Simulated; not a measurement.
# Bands, cutoff and cost in G0W0 for MgF2 (Sellaite)

How do accuracy and time trade against each other in G0W0 on MgF2 (Sellaite)?

Main program and level: unnamed code; G0W0 on PBE, plane waves, PAW.

## Step 1: Starting point

It takes space group P4_2/mnm (No. 136, tetragonal). Conventional cell: a = 4.625 Å, b = 4.625 Å, c = 3.052 Å, α = 90.00°, β = 90.00°, γ = 90.00°. Nearest to Mg lie 6 F at 1.98 to 2.00 Å. Nearest to F lie 3 Mg at 1.98 to 2.00 Å. Farther neighbours and most contacts between anions are not listed.

The cell and positions come from the Crystallography Open Database and are kept as given unless a step says otherwise. The default PAW set here is soft_2. Its files were made with PBE.

## Step 2: 68 empty bands, screening to 60 eV

G0W0 replaces the xc potential by the self-energy, built once from these orbitals. Only a window of levels is corrected, while the sums run over the empty bands that the input names.

The input, input.yaml:

```yaml
crystal:
  lattice:
    - [4.625, 0.0, 0.0]
    - [0.0, 4.625, 0.0]
    - [0.0, 0.0, 3.052]
  atoms:
    - { symbol: Mg, position: [0.0, 0.0, 0.0] }
    - { symbol: Mg, position: [0.5, 0.5, 0.5] }
    - { symbol: F, position: [0.303, 0.303, 0.0] }
    - { symbol: F, position: [0.197, 0.803, 0.5] }
    - { symbol: F, position: [0.697, 0.697, 0.0] }
    - { symbol: F, position: [0.803, 0.197, 0.5] }
kpoints:
  mp_grid: { grid: [4, 4, 6] }
hamiltonian:
  xc: pbe
scf:
  occupations: { method: fixed }
gw:
  n_empty_bands: 68
  ecut_chi: 60
  qp_bands: [v2, c2]
  qp_kpoints: band_edges
  screening: { model: contour_deformation }
```

On the command line:

```console
$ dft run input.yaml --threads 3 --pin off --max-ram 92160MiB --backend cuda --events-out ev --progress --plain --runs-dir out --devices 1 --max-vram 13GiB
```

Numbers of over 12 decimals in the logs are rounded to 6 here.

What it wrote:

```text
GPUs: using 1 of 1 available (devices: 1).
Engine: dft, x86_64-unknown-linux-gnu
Pseudopotentials: kind: paw
Pseudopotential: Mg, paw, valence charge 10, recommended cutoff 420 eV (normal), Mg.paw
Pseudopotential: F, paw, valence charge 7, recommended cutoff 420 eV (normal), F.paw
Functional definition: PBE
  parameter kappa = 0.804
  parameter beta = 0.066725
  exchange = pbe_x(kappa = kappa, mu = beta*pi^2/3)
  correlation = pbe_c(beta = beta)
device memory: the entry about to start is reckoned to put 0.8 GiB on a device that reports 51.2 GiB free (of which the cap on the GPU budget leaves the run 13.0 GiB)
GPU FFT provider: cuFFT
GPU libraries: cuBLAS 13.8.2, cuFFT 12.4.0, cuSOLVER 12.3.4
Crystal: 6 atoms, lattice volume = 65.284 Å³
Basis set: ecut = 420 eV, 1259 PW (Γ)
Bands: 30, of which v1, the nominal top of the filled ones, is band 24 counted from 1 (23 counted from 0)
Symmetry: 16 space group operations
Space group: P42/mnm (ITA 136), of the structure as read, at distance tolerance 4.0e-5 Å
k-points: 24 of 96
Non-local potential: Mg, projectors of the file, l = 0: 3, l = 1: 2, l = 2: 1
Non-local potential: F, projectors of the file, l = 0: 2, l = 1: 2, l = 2: 1
PAW form: soft (Blöchl's): semilocal exchange-correlation on the pseudo side does not see the compensation charge
PAW one-centre angular grid: Mg, 110 points (default); XC on 64 Gauss nodes
PAW one-centre angular grid: F, 110 points (default); XC on 64 Gauss nodes
Initial density: superposition of atomic densities (neutral atoms: chi_scale 0, normalization atom), corrected by the library's trained network
Initial wavefunctions: pseudopotential atomic-orbital guess
GPU buffer pool allocated for 24576 grid points (all kernels)
GPU transforms: local potential and band sums: pruned to the plane-wave sphere, on 32×32×24
Functional: x = pbe(κ = 0.804, μ = 0.219515), c = pbe(β = 0.066725)
SCF iter   1: F=—  HF=-7091.069828 eV  |F-HF|=—  |Δ(HF+E_count)|=         —  Δρ=6.77e-4  dr2=1.87e-4  ethr=1.77e-3  ⟨swp⟩=4.0  Hψ=2965  notcnv=0  defer=83
preconditioner: auto → Resta (q_TF=auto, 2.592 Å⁻¹)  ε∞=2.7  [insulator: Δε(μ)=7.128 eV  Ē_g=19.745 eV  n_scr=18 (ndim 8)  ℏωp=26.0 eV  f_vac=0.092  ε∞_Penn≈2.7]
SCF iter   2: F=—  HF=-7091.070166 eV  |F-HF|=—  |Δ(HF+E_count)|=   3.38e-4  Δρ=3.87e-4  dr2=7.58e-5  ethr=3.90e-7  ⟨swp⟩=2.1  Hψ=1522  notcnv=0  defer=94
SCF iter   3: F=—  HF=-7091.070336 eV  |F-HF|=—  |Δ(HF+E_count)|=   1.70e-4  Δρ=1.53e-4  dr2=1.05e-5  ethr=1.58e-7  ⟨swp⟩=2.0  Hψ=1036  notcnv=0  defer=94
SCF iter   4: F=—  HF=-7091.070333 eV  |F-HF|=—  |Δ(HF+E_count)|=   2.16e-6  Δρ=3.47e-5  dr2=7.08e-7  ethr=2.19e-8  ⟨swp⟩=2.0  Hψ=1043  notcnv=0  defer=94
iter 5 did not close the SCF: its close was put off for the readings that it lacked (scf_convergence_deferred on its scf_iter line)
SCF iter   5: F=-7091.070335 eV  HF=-7091.070335 eV  |F-HF|=1.80e-7  |Δ(HF+E_count)|=   1.02e-6  Δρ=1.23e-5  dr2=4.96e-8  ethr=1.48e-9  ⟨swp⟩=2.3  Hψ=1121  notcnv=0  defer=94
SCF iter   6: F=-7091.070335 eV  HF=-7091.070335 eV  |F-HF|=1.42e-9  |Δ(HF+E_count)|=   1.90e-7  Δρ=2.62e-6  dr2=2.54e-9  ethr=1.03e-10  ⟨swp⟩=6.0  Hψ=2846  notcnv=0
SCF 1 converged in 6 iterations: F = -7091.070335 eV  dr2 = 2.54e-9
  greatest PAW one-centre occupation: 1.000 electrons in one spin orbital (limit 2), on the Mg atom at site 1 (counted from 0), in its partial waves of l = 0
device memory: the entry about to start is reckoned to put 0.9 GiB (of the 1.0 GiB reckoned in all, the device holds 0.1 GiB already) on a device that reports 51.3 GiB free (of which the cap on the GPU budget leaves the run 12.9 GiB)
NSCF: frozen V_eff on 24 k-points, pencils in batches of 32, up to order 120
the band table was solved once the SCF had ended and its energy, with any forces and stress, was formed, with the checks that follow a solve (2836 applications of the Hamiltonian). They found nothing against the state; the energy, forces and stress were not computed again (output.eigenvalues in the input reference)
device memory: the entry about to start is reckoned to put 2.0 GiB on a device that reports 49.3 GiB free (of which the cap on the GPU budget leaves the run 13.0 GiB)
NSCF: frozen V_eff on 24 k-points
G₀W₀ screening: q 1/24
[... further progress lines ...]
SCF converged after 6 iterations
Free energy (F): -7091.070335 eV
Harris-Foulkes:  -7091.070335 eV  (|F-HF|=1.42e-9)
Internal energy: -7091.070335 eV  (E = F + TS)
E sigma→0 (E₀):  -7091.070335 eV
Fermi energy:    2.439549 eV
--- Per-component energies (eV) ---
  E_band       = -818.077618
  E_kinetic    = 987.640849
  E_local      = -5308.390796  (includes V_loc(G=0)·N_el)
  E_nonlocal   = 483.941115
  E_hartree    = 1914.122881
  E_xc         = -380.941260
  E_vxc        = -488.810297  (∫ρ·V_xc dr)
  E_paw        = -1387.886649  (= ΣΔE_a)
  E_vpaw       = -320.713834  (= ΣTr[D̂ρ^β])
  E_aug_tail   = 0.008348  (compensation charges beyond the density's cutoff)
  E_ewald      = -3399.564823
  E_smearing   = -0.000000  (= −TS)
  E_closure    = 0.000000  (closes the sum)
  Σ components = -7091.070335   (vs F -7091.070335, Δ=0.00e0)
--- Band table (eV; the first three rows and the last of 24) ---
  k-point 0: bands = [... 20 lower, 1.7170, 2.1202, 2.1202, 2.4395, 9.5742, 14.7310, 14.7310, 16.2111, ... 2 higher]
  k-point 1: bands = [... 20 lower, 1.2334, 2.0289, 2.0289, 2.3048, 10.3702, 15.3341, 15.3341, 16.5084, ... 2 higher]
  k-point 2: bands = [... 20 lower, 0.8512, 1.7869, 1.7869, 1.9039, 12.1960, 16.0854, 16.6421, 16.6421, ... 2 higher]
  k-point 23: bands = [... 20 lower, 1.8323, 1.8323, 1.9617, 1.9617, 15.7851, 15.7851, 15.7922, 15.7922, ... 2 higher]
--- G₀W₀: contour deformation, 5 samples at zero and on the imaginary axis and 3 off it, 96 q-points, 68 empty bands' worth ---
  eigenvalues of the whole cell's RPA ε∞ on this k-mesh (on a slab, of 1 + 4πα/V) = 1.9296, 1.9296, 1.9599; static W/v taken at q = 0 is 0.515513
  bands read: the sum over 92 bands ends inside a degenerate multiplet in 1 slot, whose members it reads at an even weight; the widest, k=2: bands 92 to 93 (counted from 1) at 1/2 each
  gw.qp_kpoints: band_edges: 13 of 24 stored k-points solved, in 1 pass; an edge of the gap read off the rows below is read off those points alone
    valence top: of the k-points left out ik 18 came nearest to being solved in a further pass, in band 23 (counted from 1, as in the quasiparticle table): it holds the edge there only if its correction is more favourable than any solved in that band by at least 0.458 eV; those differ by 0.202 eV
    conduction bottom: of the k-points left out ik 2 came nearest to being solved in a further pass, in band 25 (counted from 1, as in the quasiparticle table): it holds the edge there only if its correction is more favourable than any solved in that band by at least 2.622 eV; those differ by 0.732 eV
    ik  band        ε_KS         Σx   Σc(E_QP)       V_xc       Z   E_QP_lin       E_QP  E_QP is
     0    23      2.1202   -32.2763     5.2477   -24.3674  0.8289    -0.6000    -0.5410  root
     0    24      2.4395   -32.4744     5.3411   -24.4210  0.8276    -0.3351    -0.2727  root
     0    25      9.5742    -7.4917    -3.0419   -12.1034  0.8972    11.1540    11.1440  root
     0    26     14.7310    -5.7051    -3.3157   -10.8392  0.8907    16.5666    16.5495  root
     1    23      2.0289   -32.1382     5.2583   -24.1901  0.8284    -0.7219    -0.6608  root
     1    24      2.3048   -32.2454     5.3379   -24.1658  0.8272    -0.5015    -0.4369  root
     1    25     10.3702    -8.3238    -2.9638   -12.9784  0.8932    12.0729    12.0609  root
     1    26     15.3341    -6.1629    -3.3179   -11.4038  0.8871    17.2774    17.2571  root
     3    23      1.5894   -31.3344     5.3312   -23.1396  0.8248    -1.3495    -1.2742  root
     3    24      1.5894   -31.3344     5.3312   -23.1396  0.8248    -1.3495    -1.2742  root
     3    25     14.3105    -8.8804    -3.1411   -14.1809  0.8807    16.4960    16.4699  root
     3    26     14.3105    -8.8804    -3.1411   -14.1809  0.8807    16.4960    16.4699  root
     4    23      2.0778   -32.1756     5.2624   -24.2275  0.8284    -0.6687    -0.6079  root
     4    24      2.2937   -32.2205     5.3267   -24.1569  0.8273    -0.5075    -0.4432  root
     4    25     10.3158    -8.2760    -2.9628   -12.9171  0.8935    12.0060    11.9942  root
     4    26     13.7435    -7.6746    -3.1717   -12.8074  0.8865    15.7244    15.7045  root
     5    23      1.9905   -32.0303     5.2736   -24.0403  0.8278    -0.7890    -0.7259  root
     5    24      2.2228   -32.1540     5.3306   -24.0734  0.8271    -0.5925    -0.5272  root
     5    25     11.0035    -8.6884    -2.9527   -13.4220  0.8907    12.7981    12.7843  root
     5    26     14.2876    -8.0507    -3.1818   -13.2837  0.8836    16.3617    16.3388  root
     6    23      1.7995   -31.8289     5.2624   -23.8218  0.8276    -1.0103    -0.9451  root
     6    24      1.9554   -31.7353     5.3244   -23.6067  0.8264    -0.9184    -0.8488  root
     6    25     12.6393    -8.9672    -3.0293   -13.9835  0.8856    14.6456    14.6262  root
     6    26     15.5023    -8.1340    -3.2394   -13.5305  0.8793    17.6876    17.6594  root
[...]
17    23      1.9495   -31.8622     5.3062   -23.7850  0.8268    -0.8888    -0.8216  root
    17    24      1.9495   -31.8622     5.3062   -23.7850  0.8268    -0.8888    -0.8216  root
    17    25     12.9809    -8.9091    -3.0578   -13.9849  0.8848    15.0193    14.9988  root
    17    26     12.9809    -8.9091    -3.0578   -13.9849  0.8848    15.0193    14.9988  root
    23    23      1.9617   -31.9679     5.2734   -23.9432  0.8278    -0.8547    -0.7896  root
    23    24      1.9617   -31.9679     5.2734   -23.9432  0.8278    -0.8547    -0.7896  root
    23    25     15.7851    -7.2288    -3.5292   -13.0602  0.8883    18.1164    18.0873  root
    23    26     15.7851    -7.2288    -3.5292   -13.0602  0.8883    18.1164    18.0873  root
```

Run time: 8.5 s. Hardware: 1 × NVIDIA H100 80GB HBM3 (shared by 6 runs) with 3 threads of AMD EPYC 7R13 (Zen 3), shared host; peak memory 1.1 GiB; 9.5 s of CPU time.

Numbers from this step:

```yaml
bands_summed: 92
rpa_eps_infinity_on_this_mesh_eigenvalues: 1.930, 1.930, 1.960
plane_waves_in_the_screening_matrix: 67
q_points_in_the_mesh: 96
g0w0_gap_on_the_mesh: 11.42 eV
k_of_the_valence_top: 0, 0, 0
k_of_the_conduction_bottom: 0, 0, 0
starting_gap_on_the_mesh: 7.135 eV
z_at_the_valence_top: 0.8276
z_at_the_conduction_bottom: 0.8972
least_direct_g0w0_gap_on_the_computed_points: 11.42 eV
```

The gap on the mesh goes from 7.13 eV to 11.42 eV, a correction of +4.28 eV. Between the two edge states, bare exchange in place of the xc potential would open the gap by 12.67 eV, and correlation takes back 8.38 eV.

## Step 3: 194 empty bands, screening to 120 eV

Another rung: the empty bands reach about as high as the screening cutoff, so the two stay in balance.

input.yaml, as its differences from that of step 2:

```diff
@@ -19,4 +19,4 @@
 gw:
-  n_empty_bands: 68
-  ecut_chi: 60
+  n_empty_bands: 194
+  ecut_chi: 120
   qp_bands: [v2, c2]
```

What it wrote:

```text
GPUs: using 1 of 1 available (devices: 1).
[...]
GPU FFT provider: cuFFT
GPU libraries: cuBLAS 13.8.2, cuFFT 12.4.0, cuSOLVER 12.3.4
Crystal: 6 atoms, lattice volume = 65.284 Å³
Basis set: ecut = 420 eV, 1259 PW (Γ)
Bands: 30, of which v1, the nominal top of the filled ones, is band 24 counted from 1 (23 counted from 0)
Symmetry: 16 space group operations
[...]
k-points: 24 of 96
[...]
GPU buffer pool allocated for 24576 grid points (all kernels)
[...]
SCF iter   1: F=—  HF=-7091.069828 eV  |F-HF|=—  |Δ(HF+E_count)|=         —  Δρ=6.77e-4  dr2=1.87e-4  ethr=1.77e-3  ⟨swp⟩=4.0  Hψ=2965  notcnv=0  defer=83
[...]
SCF iter   6: F=-7091.070335 eV  HF=-7091.070335 eV  |F-HF|=1.42e-9  |Δ(HF+E_count)|=   1.90e-7  Δρ=2.62e-6  dr2=2.54e-9  ethr=1.03e-10  ⟨swp⟩=6.0  Hψ=2846  notcnv=0
SCF 1 converged in 6 iterations: F = -7091.070335 eV  dr2 = 2.54e-9
[...]
NSCF: frozen V_eff on 24 k-points, pencils in batches of 32, up to order 120
[...]
NSCF: frozen V_eff on 24 k-points
G₀W₀ screening: q 1/24
[... further progress lines ...]
SCF converged after 6 iterations
Free energy (F): -7091.070335 eV
[...]
Internal energy: -7091.070335 eV  (E = F + TS)
E sigma→0 (E₀):  -7091.070335 eV
Fermi energy:    2.439549 eV
[...]
--- Band table (eV; the first three rows and the last of 24) ---
  k-point 0: bands = [... 20 lower, 1.7170, 2.1202, 2.1202, 2.4395, 9.5742, 14.7310, 14.7310, 16.2111, ... 2 higher]
  k-point 1: bands = [... 20 lower, 1.2334, 2.0289, 2.0289, 2.3048, 10.3702, 15.3341, 15.3341, 16.5084, ... 2 higher]
  k-point 2: bands = [... 20 lower, 0.8512, 1.7869, 1.7869, 1.9039, 12.1960, 16.0854, 16.6421, 16.6421, ... 2 higher]
  k-point 23: bands = [... 20 lower, 1.8323, 1.8323, 1.9617, 1.9617, 15.7851, 15.7851, 15.7922, 15.7922, ... 2 higher]
[...]
0    23      2.1202   -32.2763     5.2990   -24.3674  0.8204    -0.5441    -0.4897  root
     0    24      2.4395   -32.4744     5.4245   -24.4210  0.8186    -0.2457    -0.1893  root
     0    25      9.5742    -7.4917    -3.1387   -12.1034  0.8946    11.0555    11.0472  root
     0    26     14.7310    -5.7051    -3.4860   -10.8392  0.8891    16.3927    16.3792  root
     1    23      2.0289   -32.1382     5.3124   -24.1901  0.8199    -0.6632    -0.6068  root
     1    24      2.3048   -32.2454     5.4207   -24.1658  0.8184    -0.4126    -0.3540  root
     1    25     10.3702    -8.3238    -3.0695   -12.9784  0.8899    11.9652    11.9553  root
     1    26     15.3341    -6.1629    -3.4952   -11.4038  0.8850    17.0958    17.0798  root
[...]
23    23      1.9617   -31.9679     5.3424   -23.9432  0.8192    -0.7803    -0.7205  root
    23    24      1.9617   -31.9679     5.3424   -23.9432  0.8192    -0.7803    -0.7205  root
    23    25     15.7851    -7.2288    -3.7781   -13.0602  0.8860    17.8604    17.8384  root
    23    26     15.7851    -7.2288    -3.7781   -13.0602  0.8860    17.8604    17.8384  root
```

Run time: 16 s. Hardware: 1 × NVIDIA H100 80GB HBM3 (shared by 6 runs) with 3 threads; peak memory 1.3 GiB; 20 s of CPU time.

Numbers from this step:

| Item | Value |
| --- | --- |
| bands summed | 218 |
| RPA ε∞ on this mesh (eigenvalues) | 1.932, 1.932, 1.964 |
| plane waves in the screening matrix | 189 |
| q-points in the mesh | 96 |
| G0W0 gap on the mesh | 11.24 eV |
| k of the valence top | 0, 0, 0 |
| k of the conduction bottom | 0, 0, 0 |
| starting gap on the mesh | 7.135 eV |
| Z at the valence top | 0.8186 |
| Z at the conduction bottom | 0.8946 |
| least direct G0W0 gap on the computed points | 11.24 eV |

Against the run with 4×4×6 mesh, 68 empty bands, screening to 60 eV, the gap moves by −0.18 eV.

## Step 4: 419 empty bands, screening to 200 eV

input.yaml, as its differences from that of step 3:

```diff
@@ -19,4 +19,4 @@
 gw:
-  n_empty_bands: 194
-  ecut_chi: 120
+  n_empty_bands: 419
+  ecut_chi: 200.0
   qp_bands: [v2, c2]
```

What it wrote:

```text
GPUs: using 1 of 1 available (devices: 1).
[...]
GPU FFT provider: cuFFT
GPU libraries: cuBLAS 13.8.2, cuFFT 12.4.0, cuSOLVER 12.3.4
Crystal: 6 atoms, lattice volume = 65.284 Å³
Basis set: ecut = 420 eV, 1259 PW (Γ)
Bands: 30, of which v1, the nominal top of the filled ones, is band 24 counted from 1 (23 counted from 0)
Symmetry: 16 space group operations
[...]
k-points: 24 of 96
[...]
1    26     15.3341    -6.1629    -3.5337   -11.4038  0.8845    17.0563    17.0413  root
[...]
23    23      1.9617   -31.9679     5.1531   -23.9432  0.8156    -0.9791    -0.9099  root
    23    24      1.9617   -31.9679     5.1531   -23.9432  0.8156    -0.9791    -0.9099  root
    23    25     15.7851    -7.2288    -3.8144   -13.0602  0.8854    17.8230    17.8021  root
    23    26     15.7851    -7.2288    -3.8144   -13.0602  0.8854    17.8230    17.8021  root
[key lines of the parts left out:]
SCF converged after 6 iterations
Free energy (F): -7091.070335 eV
Fermi energy:    2.439549 eV
```

Elapsed: 42 s, on 1 × NVIDIA H100 80GB HBM3 (shared by 6 runs) with 3 threads; peak memory 2.1 GiB.

This step gave:

```yaml
bands_summed: 443
rpa_eps_infinity_on_this_mesh_eigenvalues: 1.928, 1.928, 1.959
plane_waves_in_the_screening_matrix: 431
g0w0_gap_on_the_mesh: 11.44 eV
k_of_the_valence_top: 0, 0, 0
k_of_the_conduction_bottom: 0, 0, 0
starting_gap_on_the_mesh: 7.135 eV
least_direct_g0w0_gap_on_the_computed_points: 11.44 eV
```

Against the run with 4×4×6 mesh, 194 empty bands, screening to 120 eV, the gap moves by +0.20 eV.

## Step 5: Changing the k mesh: 2×2×4 mesh, 194 empty bands, screening to 120 eV

A second mesh at equal bands and cutoff isolates the sampling error. Bands and cutoff differ from the step before, so it is read against an earlier run that matches them.

input.yaml, as its differences from that of step 4:

```diff
@@ -13,3 +13,3 @@
 kpoints:
-  mp_grid: { grid: [4, 4, 6] }
+  mp_grid: { grid: [2, 2, 4] }
 hamiltonian:
@@ -19,4 +19,4 @@
 gw:
-  n_empty_bands: 419
-  ecut_chi: 200.0
+  n_empty_bands: 194
+  ecut_chi: 120
   qp_bands: [v2, c2]
```

What it wrote:

```text
GPUs: using 1 of 1 available (devices: 1).
[...]
GPU FFT provider: cuFFT
GPU libraries: cuBLAS 13.8.2, cuFFT 12.4.0, cuSOLVER 12.3.4
Crystal: 6 atoms, lattice volume = 65.284 Å³
Basis set: ecut = 420 eV, 1259 PW (Γ)
Bands: 30, of which v1, the nominal top of the filled ones, is band 24 counted from 1 (23 counted from 0)
Symmetry: 16 space group operations
[...]
k-points: 9 of 16
[...]
1    26     15.9642    -6.5134    -3.5411   -11.8823  0.8795    17.8112    17.7920  root
[...]
8    23      1.9630   -31.9962     5.3653   -23.9430  0.8186    -0.7861    -0.7249  root
     8    24      1.9630   -31.9962     5.3653   -23.9430  0.8186    -0.7861    -0.7249  root
     8    25     15.7856    -7.1983    -3.8114   -13.0601  0.8845    17.8589    17.8360  root
     8    26     15.7856    -7.1983    -3.8114   -13.0601  0.8845    17.8589    17.8360  root
[key lines of the parts left out:]
SCF converged after 6 iterations
Free energy (F): -7091.067441 eV
Fermi energy:    2.440981 eV
```

The job ended after 12 s (1 × NVIDIA H100 80GB HBM3 (shared by 6 runs) with 3 threads; peak memory 1.1 GiB).

This step gave:

| Property | Result |
| --- | --- |
| bands summed | 218 |
| RPA ε∞ on this mesh (eigenvalues) | 1.944, 1.944, 1.969 |
| plane waves in the screening matrix | 189 |
| G0W0 gap on the mesh | 11.26 eV |
| k of the valence top | 0, 0, 0 |
| k of the conduction bottom | 0, 0, 0 |
| starting gap on the mesh | 7.134 eV |
| least direct G0W0 gap on the computed points | 11.26 eV |

Against the run with 4×4×6 mesh, 194 empty bands, screening to 120 eV, the gap moves by +0.02 eV.

(Part 1 of 2 ends here.)

[Paths, hosts, dates, memory and timing lines, banners, echoed tables and standing remarks are left out of the program output.]

[Logs are printed without paths, hosts, clocks, repeated set-up lines and the standing remarks that a program may print on its own settings, such as how far it seeks lower states.]

[Runs of the session that timed out or met a known fault of the program may be left out.]

[Cells called generated may have been cut or substituted from an entry of the Crystallography Open Database or the Materials Project.]

[Hosts, paths, dates, database ids (printed as entryN), source tags and the programs' standing remarks are cut or masked in the printed files.]
